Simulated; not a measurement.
## Charge state +1 of H_O in LiTaO3 (R3c)

Aim: the structure, spin and electronic states of H_O in LiTaO3 (R3c) with charge +1. The model is a cell of 80 host atoms with 1 O taken out and 1 H put in.

Method: plane-wave PAW DFT, PBE; relaxation and single points of a defect supercell at fixed charge in a uniform background.

## Step 1: The starting structure

The cell holds 80 atoms: 16 Li, 16 Ta, 47 O and 1 H. Cell: a = 11.049 Å, b = 11.049 Å, c = 11.049 Å, α = 56.1°, β = 56.1°, γ = 56.1°. It derives from LiTaO3 (space group R3c). Nearest the centre at fractional (0.681, 0.363, 0.559): H56 at 0.00 Å, Ta3 at 1.92 Å, Li42 at 2.07 Å, Ta54 at 2.09 Å, Li51 at 2.31 Å, O57 at 2.75 Å, O58 at 2.75 Å, O15 at 2.82 Å. The cell carries charge +1.

Screening for the image-charge correction: ε∞ = (5.06, 5.06, 5.17), ε0 = (42.66, 42.66, 37.55), from a response run on this crystal (DFPT, PBEsol) at that run's own cell.

The cell's shortest repeat is 10.4 Å.

## Step 2: Relaxation, PBE

Each atom starts 0.05 Å or so off its site in a random direction. Forces are taken at the zone centre alone. The cell holds 1 electron fewer than the neutral one, with a uniform background that keeps it neutral on the whole.

The input, qp1.relax_smeared/input.yaml:

```yaml
crystal:
  lattice:
    - [5.19138264, 2.99724613, 9.2809522]
    - [-5.19138264, 2.99724613, 9.2809522]
    - [0.0, -5.99449237, 9.28095217]
  atoms:
    - { symbol: Li, position: [0.14095891, 0.14095891, 0.14095891] }
    - { symbol: Li, position: [0.39095891, 0.39095891, 0.39095891] }
    - { symbol: Ta, position: [0.49990625, 0.49990625, 0.49990625] }
    - { symbol: Ta, position: [0.24990625, 0.24990625, 0.24990625] }
    - { symbol: O, position: [0.43096414, 0.30917823, 0.11309197] }
    - { symbol: O, position: [0.18096414, 0.36309197, 0.05917823] }
    - { symbol: O, position: [0.36309197, 0.05917823, 0.18096414] }
    - { symbol: O, position: [0.05917823, 0.18096414, 0.36309197] }
    - { symbol: O, position: [0.11309197, 0.43096414, 0.30917823] }
    - { symbol: O, position: [0.30917823, 0.11309197, 0.43096414] }
    - { symbol: Li, position: [0.14095891, 0.14095891, 0.64095891] }
    - { symbol: Li, position: [0.39095891, 0.39095891, 0.89095891] }
    - { symbol: Ta, position: [0.49990625, 0.49990625, 0.99990625] }
    - { symbol: Ta, position: [0.24990625, 0.24990625, 0.74990625] }
    - { symbol: O, position: [0.43096414, 0.30917823, 0.61309197] }
    - { symbol: O, position: [0.18096414, 0.36309197, 0.55917823] }
    - { symbol: O, position: [0.36309197, 0.05917823, 0.68096414] }
    - { symbol: O, position: [0.05917823, 0.18096414, 0.86309197] }
    - { symbol: O, position: [0.11309197, 0.43096414, 0.80917823] }
    - { symbol: O, position: [0.30917823, 0.11309197, 0.93096414] }
    - { symbol: Li, position: [0.14095891, 0.64095891, 0.14095891] }
    - { symbol: Li, position: [0.39095891, 0.89095891, 0.39095891] }
    - { symbol: Ta, position: [0.49990625, 0.99990625, 0.49990625] }
    - { symbol: Ta, position: [0.24990625, 0.74990625, 0.24990625] }
    - { symbol: O, position: [0.43096414, 0.80917823, 0.11309197] }
    - { symbol: O, position: [0.18096414, 0.86309197, 0.05917823] }
    - { symbol: O, position: [0.36309197, 0.55917823, 0.18096414] }
    - { symbol: O, position: [0.05917823, 0.68096414, 0.36309197] }
    - { symbol: O, position: [0.11309197, 0.93096414, 0.30917823] }
    - { symbol: O, position: [0.30917823, 0.61309197, 0.43096414] }
    - { symbol: Li, position: [0.14095891, 0.64095891, 0.64095891] }
    - { symbol: Li, position: [0.39095891, 0.89095891, 0.89095891] }
    - { symbol: Ta, position: [0.49990625, 0.99990625, 0.99990625] }
    - { symbol: Ta, position: [0.24990625, 0.74990625, 0.74990625] }
    - { symbol: O, position: [0.43096414, 0.80917823, 0.61309197] }
    - { symbol: O, position: [0.18096414, 0.86309197, 0.55917823] }
    - { symbol: O, position: [0.36309197, 0.55917823, 0.68096414] }
    - { symbol: O, position: [0.05917823, 0.68096414, 0.86309197] }
    - { symbol: O, position: [0.11309197, 0.93096414, 0.80917823] }
    - { symbol: O, position: [0.30917823, 0.61309197, 0.93096414] }
    - { symbol: Li, position: [0.64095891, 0.14095891, 0.14095891] }
    - { symbol: Li, position: [0.89095891, 0.39095891, 0.39095891] }
    - { symbol: Ta, position: [0.99990625, 0.49990625, 0.49990625] }
    - { symbol: Ta, position: [0.74990625, 0.24990625, 0.24990625] }
    - { symbol: O, position: [0.93096414, 0.30917823, 0.11309197] }
    - { symbol: O, position: [0.68096414, 0.36309197, 0.05917823] }
    - { symbol: O, position: [0.86309197, 0.05917823, 0.18096414] }
    - { symbol: O, position: [0.55917823, 0.18096414, 0.36309197] }
    - { symbol: O, position: [0.61309197, 0.43096414, 0.30917823] }
    - { symbol: O, position: [0.80917823, 0.11309197, 0.43096414] }
    - { symbol: Li, position: [0.64095891, 0.14095891, 0.64095891] }
    - { symbol: Li, position: [0.89095891, 0.39095891, 0.89095891] }
    - { symbol: Ta, position: [0.99990625, 0.49990625, 0.99990625] }
    - { symbol: Ta, position: [0.74990625, 0.24990625, 0.74990625] }
    - { symbol: O, position: [0.93096414, 0.30917823, 0.61309197] }
    - { symbol: H, position: [0.68096414, 0.36309197, 0.55917823] }
    - { symbol: O, position: [0.86309197, 0.05917823, 0.68096414] }
    - { symbol: O, position: [0.55917823, 0.18096414, 0.86309197] }
    - { symbol: O, position: [0.61309197, 0.43096414, 0.80917823] }
    - { symbol: O, position: [0.80917823, 0.11309197, 0.93096414] }
    - { symbol: Li, position: [0.64095891, 0.64095891, 0.14095891] }
    - { symbol: Li, position: [0.89095891, 0.89095891, 0.39095891] }
    - { symbol: Ta, position: [0.99990625, 0.99990625, 0.49990625] }
    - { symbol: Ta, position: [0.74990625, 0.74990625, 0.24990625] }
    - { symbol: O, position: [0.93096414, 0.80917823, 0.11309197] }
    - { symbol: O, position: [0.68096414, 0.86309197, 0.05917823] }
    - { symbol: O, position: [0.86309197, 0.55917823, 0.18096414] }
    - { symbol: O, position: [0.55917823, 0.68096414, 0.36309197] }
    - { symbol: O, position: [0.61309197, 0.93096414, 0.30917823] }
    - { symbol: O, position: [0.80917823, 0.61309197, 0.43096414] }
    - { symbol: Li, position: [0.64095891, 0.64095891, 0.64095891] }
    - { symbol: Li, position: [0.89095891, 0.89095891, 0.89095891] }
    - { symbol: Ta, position: [0.99990625, 0.99990625, 0.99990625] }
    - { symbol: Ta, position: [0.74990625, 0.74990625, 0.74990625] }
    - { symbol: O, position: [0.93096414, 0.80917823, 0.61309197] }
    - { symbol: O, position: [0.68096414, 0.86309197, 0.55917823] }
    - { symbol: O, position: [0.86309197, 0.55917823, 0.68096414] }
    - { symbol: O, position: [0.55917823, 0.68096414, 0.86309197] }
    - { symbol: O, position: [0.61309197, 0.93096414, 0.80917823] }
    - { symbol: O, position: [0.80917823, 0.61309197, 0.93096414] }
  host:
    repeats: [2, 2, 2]
    atoms:
      - { symbol: Li, position: [0.28191783, 0.28191783, 0.28191783] }
      - { symbol: Li, position: [0.78191783, 0.78191783, 0.78191783] }
      # ... 8 more atoms of the perfect host
total_charge: 1
basis:
  ecutwfc: 420
  xc_grid: 2
hamiltonian:
  xc: pbe
kpoints:
  mp_grid: { grid: [1, 1, 1] }
scf:
  occupations: { method: fermi_dirac, width: 0.01 }
  max_iter: 100
output:
  forces: true
  charged_corrections:
    epsilon: [5.06, 5.06, 5.17]
    static_epsilon: [42.66, 42.66, 37.55]
    defect_position: [0.683364, 0.362231, 0.557159]
relax:
  f_tol: 0.01
  max_steps: 80
  random_displacement: { amplitude: 0.05, seed: 2198 }
checkpoint:
  write: "../qp1.relax_smeared.run"
  compress: false
  write_wavefunctions: true
  write_every: 100000
```

Command:

```sh
dft run input.yaml --threads 4 --pin off --max-ram 7536MiB --backend cpu --events-out ev --progress --plain --runs-dir out
```

Numbers of over 12 decimals in the logs are rounded to 6 here.

What it wrote:

```text
[... repeated set-up lines and file paths are left out, and long positions are rounded to six places ...]
Engine: dft, x86_64-unknown-linux-gnu
Pseudopotentials: kind: paw
Pseudopotential: Li, paw, valence charge 3, recommended cutoff 420 eV (normal), Li.paw
Pseudopotential: Ta, paw, valence charge 13, recommended cutoff 420 eV (normal), Ta.paw
Pseudopotential: O, paw, valence charge 6, recommended cutoff 420 eV (normal), O.paw
Pseudopotential: H, paw, valence charge 1, recommended cutoff 420 eV (normal), H.paw
Functional definition: PBE
  parameter kappa = 0.804
  parameter beta = 0.066725
  exchange = pbe_x(kappa = kappa, mu = beta*pi^2/3)
  correlation = pbe_c(beta = beta)
Crystal: 80 atoms, lattice volume = 866.461 Å³
Basis set: ecut = 420 eV, 16993 PW (Γ), exchange–correlation on 150×150×150 points (8 copies of the dense FFT grid, shifted against one another)
Bands: 349, of which v1, the nominal top of the filled ones, is band 269 counted from 1 (268 counted from 0)
Symmetry: 1 space group operations
k-points: 1
Non-local potential: Li, projectors of the file, l = 0: 3, l = 1: 2, l = 2: 1
Non-local potential: Ta, projectors of the file, l = 0: 3, l = 1: 2, l = 2: 2, l = 3: 1
Non-local potential: O, projectors of the file, l = 0: 2, l = 1: 2, l = 2: 1
Non-local potential: H, projectors of the file, l = 0: 2, l = 1: 1
PAW form: soft (Blöchl's): semilocal exchange-correlation on the pseudo side does not see the compensation charge
PAW one-centre angular grid: Li, 110 points (default); XC on 64 Gauss nodes
PAW one-centre angular grid: Ta, 590 points (default); XC on 64 Gauss nodes
PAW one-centre angular grid: O, 110 points (default); XC on 64 Gauss nodes
PAW one-centre angular grid: H, 110 points (default); XC on 64 Gauss nodes
Initial density: superposition of atomic densities (neutral atoms scaled as one to the charged cell's electrons: chi_scale 0, normalization atom), corrected by the library's trained network
Initial wavefunctions: pseudopotential atomic-orbital guess
Functional: x = pbe(κ = 0.804, μ = 0.219515), c = pbe(β = 0.066725)
SCF iter   1: F=—  HF=-188980.234881 eV  |F-HF|=—  |Δ(HF+E_count)|=         —  Δρ=5.07e-3  dr2=3.14e-1  ethr=1.77e-3  ⟨swp⟩=6.0  Hψ=1299  notcnv=0  defer=63
preconditioner: auto → Resta (q_TF=auto, 2.520 Å⁻¹)  ε∞=5.0  [insulator: Δε(μ)=3.258 eV  Ē_g=12.229 eV  σ=0.010 eV  W_gap=1.00  n_scr=234 (ndim 8)  ℏωp=24.5 eV  f_vac=0.021  D(μ)=0.00/eV (n_scr^D=0)  ε∞_Penn≈5.0]
SCF iter   2: F=—  HF=-188980.173035 eV  |F-HF|=—  |Δ(HF+E_count)|=   6.18e-2  Δρ=1.95e-3  dr2=5.35e-2  ethr=5.83e-5  ⟨swp⟩=3.0  Hψ=518  notcnv=0  defer=72
SCF iter   3: F=—  HF=-188980.166112 eV  |F-HF|=—  |Δ(HF+E_count)|=   6.92e-3  Δρ=1.02e-3  dr2=1.56e-2  ethr=9.95e-6  ⟨swp⟩=2.0  Hψ=427  notcnv=0  defer=72
SCF iter   4: F=—  HF=-188980.163874 eV  |F-HF|=—  |Δ(HF+E_count)|=   2.24e-3  Δρ=3.43e-4  dr2=1.47e-3  ethr=2.90e-6  ⟨swp⟩=2.0  Hψ=521  notcnv=0  defer=72
SCF iter   5: F=—  HF=-188980.164348 eV  |F-HF|=—  |Δ(HF+E_count)|=   4.75e-4  Δρ=2.72e-4  dr2=6.13e-4  ethr=2.72e-7  ⟨swp⟩=2.0  Hψ=587  notcnv=0  defer=72
SCF iter   6: F=—  HF=-188980.164267 eV  |F-HF|=—  |Δ(HF+E_count)|=   8.18e-5  Δρ=7.12e-5  dr2=4.40e-5  ethr=1.14e-7  ⟨swp⟩=2.0  Hψ=464  notcnv=0  defer=72
SCF iter   7: F=—  HF=-188980.164285 eV  |F-HF|=—  |Δ(HF+E_count)|=   1.84e-5  Δρ=2.23e-5  dr2=4.73e-6  ethr=8.18e-9  ⟨swp⟩=2.0  Hψ=530  notcnv=0  defer=72
SCF iter   8: F=—  HF=-188980.164288 eV  |F-HF|=—  |Δ(HF+E_count)|=   2.80e-6  Δρ=1.83e-5  dr2=2.62e-6  ethr=4.65e-10  ⟨swp⟩=4.0  Hψ=932  notcnv=0
SCF iter   9: F=-188980.164288 eV  HF=-188980.164288 eV  |F-HF|=9.13e-8  |Δ(HF+E_count)|=   1.82e-7  Δρ=3.56e-6  dr2=1.02e-7  ethr=4.65e-10  ⟨swp⟩=4.0  Hψ=812  notcnv=0
SCF 1 converged in 9 iterations: F = -188980.164288 eV  dr2 = 1.02e-7
  greatest PAW one-centre occupation: 1.000 electrons in one spin orbital (limit 2), on the Li atom at site 31 (counted from 0), in its partial waves of l = 0
relax step   1: F+E_penalty+E_count = -188980.16428764 eV  Δ(F+E_penalty+E_count) = +0.000e0 eV  max|allowed force component| = 3.514e0 eV/Å  Δτ_max = 0.0000 Å  (9 SCF iters, dr2 threshold 2.50e-6 eV, accepted)
[... the SCF cycles and remarks between the steps are left out from here to the last step ...]
relax step   2: F+E_penalty+E_count = -188981.90893569 eV  Δ(F+E_penalty+E_count) = -1.745e0 eV  max|allowed force component| = 6.772e-1 eV/Å  Δτ_max = 0.1862 Å  (7 SCF iters, dr2 threshold 1.00e-4 eV, accepted)
relax step   3: F+E_penalty+E_count = -188982.14654907 eV  Δ(F+E_penalty+E_count) = -2.376e-1 eV  max|allowed force component| = 4.859e-1 eV/Å  Δτ_max = 0.1936 Å  (7 SCF iters, dr2 threshold 2.87e-5 eV, accepted)
relax step   4: F+E_penalty+E_count = -188982.26677083 eV  Δ(F+E_penalty+E_count) = -1.202e-1 eV  max|allowed force component| = 4.249e-1 eV/Å  Δτ_max = 0.1240 Å  (6 SCF iters, dr2 threshold 1.48e-5 eV, accepted)
relax step   5: F+E_penalty+E_count = -188982.31060014 eV  Δ(F+E_penalty+E_count) = -4.383e-2 eV  max|allowed force component| = 4.737e-1 eV/Å  Δτ_max = 0.1519 Å  (6 SCF iters, dr2 threshold 9.30e-5 eV, accepted)
relax step   6: F+E_penalty+E_count = -188982.23704841 eV  Δ(F+E_penalty+E_count) = +7.355e-2 eV  max|allowed force component| = 3.419e-1 eV/Å  Δτ_max = 0.1914 Å  (7 SCF iters, dr2 threshold 1.00e-4 eV, rejected (line search))
relax step   7: F+E_penalty+E_count = -188982.37674277 eV  Δ(F+E_penalty+E_count) = -6.614e-2 eV  max|allowed force component| = 1.124e-1 eV/Å  Δτ_max = 0.0957 Å  (10 SCF iters, accepted)
relax step   8: F+E_penalty+E_count = -188982.38076559 eV  Δ(F+E_penalty+E_count) = -4.023e-3 eV  max|allowed force component| = 6.841e-2 eV/Å  Δτ_max = 0.0176 Å  (7 SCF iters, dr2 threshold 7.90e-7 eV, accepted)
relax step   9: F+E_penalty+E_count = -188982.38250423 eV  Δ(F+E_penalty+E_count) = -1.739e-3 eV  max|allowed force component| = 3.580e-2 eV/Å  Δτ_max = 0.0092 Å  (6 SCF iters, dr2 threshold 2.93e-7 eV, accepted)
relax step  10: F+E_penalty+E_count = -188982.38286917 eV  Δ(F+E_penalty+E_count) = -3.649e-4 eV  max|allowed force component| = 1.951e-2 eV/Å  Δτ_max = 0.0053 Å  (5 SCF iters, dr2 threshold 3.51e-7 eV, accepted)
relax step  11: F+E_penalty+E_count = -188982.38301433 eV  Δ(F+E_penalty+E_count) = -1.452e-4 eV  max|allowed force component| = 1.051e-2 eV/Å  Δτ_max = 0.0078 Å  (6 SCF iters, dr2 threshold 1.04e-7 eV, accepted)
SCF iter   1: F=—  HF=-188982.382648 eV  |F-HF|=—  |Δ(HF+E_count)|=         —  Δρ=9.78e-5  dr2=7.57e-5  ethr=1.42e-7  ⟨swp⟩=4.0  Hψ=757  notcnv=0  defer=75
SCF iter   2: F=—  HF=-188982.383082 eV  |F-HF|=—  |Δ(HF+E_count)|=   4.34e-4  Δρ=5.39e-5  dr2=2.37e-5  ethr=1.41e-8  ⟨swp⟩=2.0  Hψ=403  notcnv=0  defer=75
SCF iter   3: F=—  HF=-188982.383077 eV  |F-HF|=—  |Δ(HF+E_count)|=   4.74e-6  Δρ=3.05e-5  dr2=7.43e-6  ethr=4.40e-9  ⟨swp⟩=2.0  Hψ=503  notcnv=0  defer=75
SCF iter   4: F=—  HF=-188982.383075 eV  |F-HF|=—  |Δ(HF+E_count)|=   1.60e-6  Δρ=4.69e-6  dr2=2.24e-7  ethr=1.38e-9  ⟨swp⟩=2.0  Hψ=437  notcnv=0  defer=75
SCF iter   5: F=-188982.383075 eV  HF=-188982.383075 eV  |F-HF|=8.73e-11  |Δ(HF+E_count)|=   2.67e-8  Δρ=1.80e-6  dr2=2.99e-8  ethr=1.86e-11  ⟨swp⟩=4.0  Hψ=905  notcnv=0
SCF 12 converged in 5 iterations: F = -188982.383075 eV  dr2 = 2.99e-8
relax step  12: F+E_penalty+E_count = -188982.38307526 eV  Δ(F+E_penalty+E_count) = -6.093e-5 eV  max|allowed force component| = 4.609e-3 eV/Å  Δτ_max = 0.0048 Å  (5 SCF iters, accepted)
NSCF: frozen V_eff on 1 k-points
the band table was solved once a step of the walk had ended and its energy, with any forces and stress, was formed, with the checks that follow a solve (1358 applications of the Hamiltonian). They found nothing against the state; [...]
SCF converged after 5 iterations
Free energy (F): -188982.383075 eV
Harris-Foulkes:  -188982.383075 eV  (|F-HF|=8.73e-11)
Internal energy: -188982.383075 eV  (E = F + TS)
E sigma→0 (E₀):  -188982.383075 eV
Fermi energy:    9.165544 eV
--- Per-component energies (eV) ---
  E_band       = -4931.243440
  E_kinetic    = 14397.278511
  E_local      = -32476.867532  (includes V_loc(G=0)·N_el)
  E_nonlocal   = 1949.993275
  E_hartree    = 11398.465230
  E_xc         = -7131.277539
  E_vxc        = -7904.229296  (∫ρ·V_xc dr)
  E_paw        = -142116.556070  (= ΣΔE_a)
  E_vpaw       = -3694.469302  (= ΣTr[D̂ρ^β])
  E_aug_tail   = 0.117415  (compensation charges beyond the density's cutoff)
  E_ewald      = -35003.536365
  E_smearing   = -0.000000  (= −TS)
  E_closure    = -0.000000  (closes the sum)
  E_deformation_potential = 17.533422  (in the stress; not in F)
  Σ components = -188982.383075   (vs F -188982.383075, Δ=0.00e0)
--- Forces (eV/Å), atoms counted from 1 ---
  atom   1  Li    -0.00039059     0.00000966     0.00074624
  atom   2  Li    -0.00059094    -0.00061096    -0.00157896
  atom   3  Ta    -0.00023823     0.00036195     0.00073120
  [... 11 atoms left out ...]
  atom  15  O      0.00049423    -0.00049216     0.00101652
  [... 26 atoms left out ...]
  atom  42  Li    -0.00016906    -0.00156254    -0.00097851
  [... 6 atoms left out ...]
  atom  49  O      0.00005126     0.00116620     0.00139857
  [... 1 atom left out ...]
  atom  51  Li     0.00155170    -0.00040982    -0.00013268
  [... 2 atoms left out ...]
  atom  54  Ta    -0.00213096     0.00437743     0.00260219
  atom  55  O      0.00099098    -0.00039622    -0.00088236
  atom  56  H     -0.00091080     0.00088281    -0.00248883
  atom  57  O     -0.00080277    -0.00113396    -0.00011148
  atom  58  O     -0.00070211     0.00112157    -0.00070836
  [... 22 atoms left out ...]
  max |Σ_I F_I| component: 5.66e-5 eV/Å
--- Charged-cell corrections in eV (Makov–Payne, q = +1.000 e, ε = [42.660, 42.660, 37.550]) ---
  F (periodic)     = -188982.383075  (uncorrected; the corrections below are reported, never added to it)
  E_corr1          = +0.053143  (monopole, q²α_M/2ε̄L, of the cell on which ε is isotropic)
  F Makov-Payne    = -188982.329932  (F + E_corr1; no measured alignment; for a localised charge, not one spread in a band: unchecked)
  no potential alignment in this run, which stands beside a crystal: run the host's input off dft write-host-input, and read the two finished runs by dft place-levels (neither reads a slab, a wire or a sheet, whose cell leaves a vacuum)
--- Band table (eV) ---
  k-point 0: bands = ["-59.8448", "-59.7592", "-59.7486", "-59.7238", [... 341 left out ...] "17.3611", "17.3849", "17.4066", "17.4665"]
--- Relaxed structure (12 steps of the walk, 11 accepted, 0 SCFs on fresh bases) ---
  F+E_penalty+E_count = -188982.38307526 eV   max|allowed force component| = 4.609e-3 eV/Å
  atoms:
    - { symbol: Li, position: [0.142504, 0.142536, 0.140563] }
    - { symbol: Li, position: [0.387497, 0.383471, 0.386662] }
    - { symbol: Ta, position: [0.480077, 0.511232, 0.497479] }
    [... 11 atoms left out ...]
    - { symbol: O, position: [0.434392, 0.307106, 0.612919] }
    [... 26 atoms left out ...]
    - { symbol: Li, position: [0.906468, 0.395191, 0.382598] }
    [... 6 atoms left out ...]
    - { symbol: O, position: [0.614931, 0.428743, 0.313284] }
    [... 1 atom left out ...]
    - { symbol: Li, position: [0.639708, 0.132794, 0.643201] }
    [... 2 atoms left out ...]
    - { symbol: Ta, position: [0.749656, 0.245842, 0.757951] }
    - { symbol: O, position: [0.924538, 0.311710, 0.608599] }
    - { symbol: H, position: [0.670395, 0.367966, 0.563317] }
    - { symbol: O, position: [0.856599, 0.067536, 0.675952] }
    - { symbol: O, position: [0.560274, 0.181523, 0.857865] }
    [... 22 atoms left out ...]
```

It took 71 s on 4 threads of Intel Xeon Platinum 8559C (Emerald Rapids), shared host; peak memory 1.4 GiB; 4.1 min of CPU time.

Relaxation path:

| step | energy less that of the first step (eV) | largest force component (eV/Å) |
| --- | --- | --- |
| 1 | 0.0000 | 3.5143 |
| 2 | -1.7446 | 0.6772 |
| 3 | -1.9823 | 0.4859 |
| 4 | -2.1025 | 0.4249 |
| 5 | -2.1463 | 0.4737 |
| 6 | -2.0728 | 0.3419 |
| 7 | -2.2125 | 0.1124 |
| 8 | -2.2165 | 0.0684 |
| 9 | -2.2182 | 0.0358 |
| 10 | -2.2186 | 0.0195 |
| 11 | -2.2187 | 0.0105 |
| 12 | -2.2188 | 0.0046 |

Relaxation step 6 was tried and not accepted.

The atoms that moved most (Å, from the sites as typed, ahead of the random displacement, the mean shift of all atoms taken out):

| atom | dx | dy | dz | length |
| --- | --- | --- | --- | --- |
| Ta3 | -0.163 | -0.010 | -0.095 | 0.188 |
| Li42 | 0.058 | 0.110 | 0.112 | 0.168 |
| Li2 | 0.020 | -0.006 | -0.135 | 0.136 |
| Li31 | -0.091 | -0.059 | 0.014 | 0.109 |
| H56 | -0.081 | -0.041 | -0.008 | 0.091 |
| O57 | -0.078 | 0.036 | -0.022 | 0.089 |
| O55 | -0.047 | 0.016 | -0.071 | 0.087 |
| Li51 | 0.035 | -0.041 | -0.060 | 0.080 |

The largest force component ends at 0.0046 eV/Å, within the tolerance of 0.01 eV/Å. The energy fell by 2.22 eV, counted from the randomly displaced start.

Neighbours of H56 at the end:

| atom | distance (Å) |
| --- | --- |
| Ta3 | 2.040 |
| Ta54 | 2.181 |
| Li42 | 2.295 |
| Li51 | 2.394 |
| O58 | 2.684 |
| O57 | 2.724 |
| O15 | 2.739 |
| O37 | 2.776 |
| O68 | 2.783 |
| O59 | 2.789 |
| O55 | 2.792 |
| O49 | 2.796 |

(Part 1 of 2 ends here.)

[Logs are printed without paths, hosts, clocks, repeated set-up lines and the standing remarks that a program may print on its own settings, such as how far it seeks lower states.]

[Hosts, paths, dates, database ids (printed as entryN), source tags and the programs' standing remarks are cut or masked in the printed files.]

[A defect's name tells the site on which it was built; relaxed atoms can leave that site.]

[For some hosts the program warned that the k-mesh of the response run may be too coarse for force constants and the static dielectric constant; such warnings are not shown here.]
